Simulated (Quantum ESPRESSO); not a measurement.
The Be K edge of atom 2 in Be2B (Fm-3m), with 4 B at 2.02 Å and 6 Be at 2.33 Å (10-fold, site symmetry -43m), was computed in 2 ways: excited-electron core hole (neutral cell) and no core hole. Program and functional: Quantum ESPRESSO XSpectra, LDA, Lorentzian half width 0.3 eV up to 4 eV, rising linearly to 2.5 eV at 25 eV; cells of 3 and 18 atoms (the run without a hole in the smaller).

Each run is counted from its own lowest empty level or Fermi level and scaled to a mean of 1 over its first 20 eV.

```
E (eV)  run 1  run 2
  -2.0   0.03   0.02
  -1.5   0.04   0.03
  -1.0   0.05   0.04
  -0.5   0.09   0.07
   0.0   0.25   0.23
   0.5   0.31   0.29
   1.0   0.26   0.24
   1.5   0.23   0.18
   2.0   0.18   0.12
   2.5   0.17   0.09
   3.0   0.24   0.08
   3.5   0.54   0.11
   4.0   1.43   0.19
   4.5   2.25   0.43
   5.0   2.06   0.83
   5.5   1.63   1.09
   6.0   1.46   0.95
   6.5   1.29   0.96
   7.0   1.18   0.93
   7.5   1.14   0.87
   8.0   1.16   0.88
   8.5   1.18   0.91
   9.0   1.21   0.94
   9.5   1.24   0.96
  10.0   1.25   0.97
  10.5   1.25   1.00
  11.0   1.27   1.05
  11.5   1.30   1.11
  12.0   1.31   1.16
  12.5   1.31   1.22
  13.0   1.30   1.32
  13.5   1.28   1.44
  14.0   1.24   1.54
  14.5   1.18   1.63
  15.0   1.08   1.72
  15.5   0.99   1.78
  16.0   0.91   1.79
  16.5   0.84   1.78
  17.0   0.76   1.73
  17.5   0.70   1.63
  18.0   0.65   1.50
  18.5   0.63   1.38
  19.0   0.61   1.31
  19.5   0.59   1.25
  20.0   0.56   1.20
  20.5   0.53   1.13
  21.0   0.51   1.06
  21.5   0.49   1.00
  22.0   0.48   0.95
  22.5   0.48   0.92
  23.0   0.48   0.89
  23.5   0.47   0.87
  24.0   0.47   0.85
  24.5   0.46   0.83
  25.0   0.46   0.81
  25.5   0.45   0.79
  26.0   0.44   0.77
  26.5   0.44   0.74
  27.0   0.43   0.72
  27.5   0.44   0.70
  28.0   0.44   0.69
  28.5   0.45   0.68
  29.0   0.46   0.68
  29.5   0.48   0.69
  30.0   0.49   0.70
  30.5   0.51   0.71
  31.0   0.53   0.73
  31.5   0.54   0.75
  32.0   0.56   0.76
```

Which run is which?

Run 1: excited-electron core hole (neutral cell) (area from −2 to 6 eV 5.3, main maxima 0.3 eV (0.33), 4.7 eV (2.31) and 12.2 eV (1.31)). Run 2: no core hole (area from −2 to 6 eV 2.3, main maxima 0.3 eV (0.31), 5.5 eV (1.09), 6.7 eV (0.97) and 15.9 eV (1.79)). With each curve scaled to its own mean, the area from −2 to 6 eV with the hole is 5.3 against 2.3, and the centre of weight from −1 to 20 eV moves by -2.5 eV: the hole pulls the absorber's empty states down.

Wall times in the study that this comes from, which may hold more runs than are used here (LDA, Be2B, cutoff 43 Ry), on shared hosts:

| program | run | atoms | k-mesh | core hole | hardware | wall time |
| --- | --- | --- | --- | --- | --- | --- |
| Quantum ESPRESSO's pw.x | SCF | 3 | 10×10×10 | – | 4 MPI ranks of AMD EPYC 7R43 (Zen 3) | 3.7 s |
| Quantum ESPRESSO's xspectra.x | a stored spectrum broadened anew | 3 | 11×11×11 | – | 1 thread of AMD EPYC 7R43 (Zen 3) | 13 s |
| Quantum ESPRESSO's pw.x | SCF | 18 | 5×5×5 | XCH | 4 MPI ranks of AMD EPYC 7R43 (Zen 3) | 53 s |
| Quantum ESPRESSO's xspectra.x | a stored spectrum broadened anew | 18 | 6×6×6 | XCH | 1 thread of AMD EPYC 7R43 (Zen 3) | 7.7 s |

Each time is that of one step. Some steps read the files of earlier runs, which need not all be listed here.

[Banner, clock and machine lines of the logs are left out without a mark of their own.]

[Logs are printed without paths, hosts, clocks, repeated set-up lines and the standing remarks that a program may print on its own settings, such as how far it seeks lower states.]

[Hosts, paths, dates, database ids (printed as entryN), source tags and the programs' standing remarks are cut or masked in the printed files.]

[Lists of maxima count a maximum above −3 eV only where it reaches 4 % of the highest in the window and stands out from its surroundings by 2 % of it (1.5 % where it reaches 55 %); shoulders and weaker maxima are passed over, and of the rest the first, up to two pre-edge ones and the few strongest are named.]

[This study's Quantum ESPRESSO runs used version 7.5.]
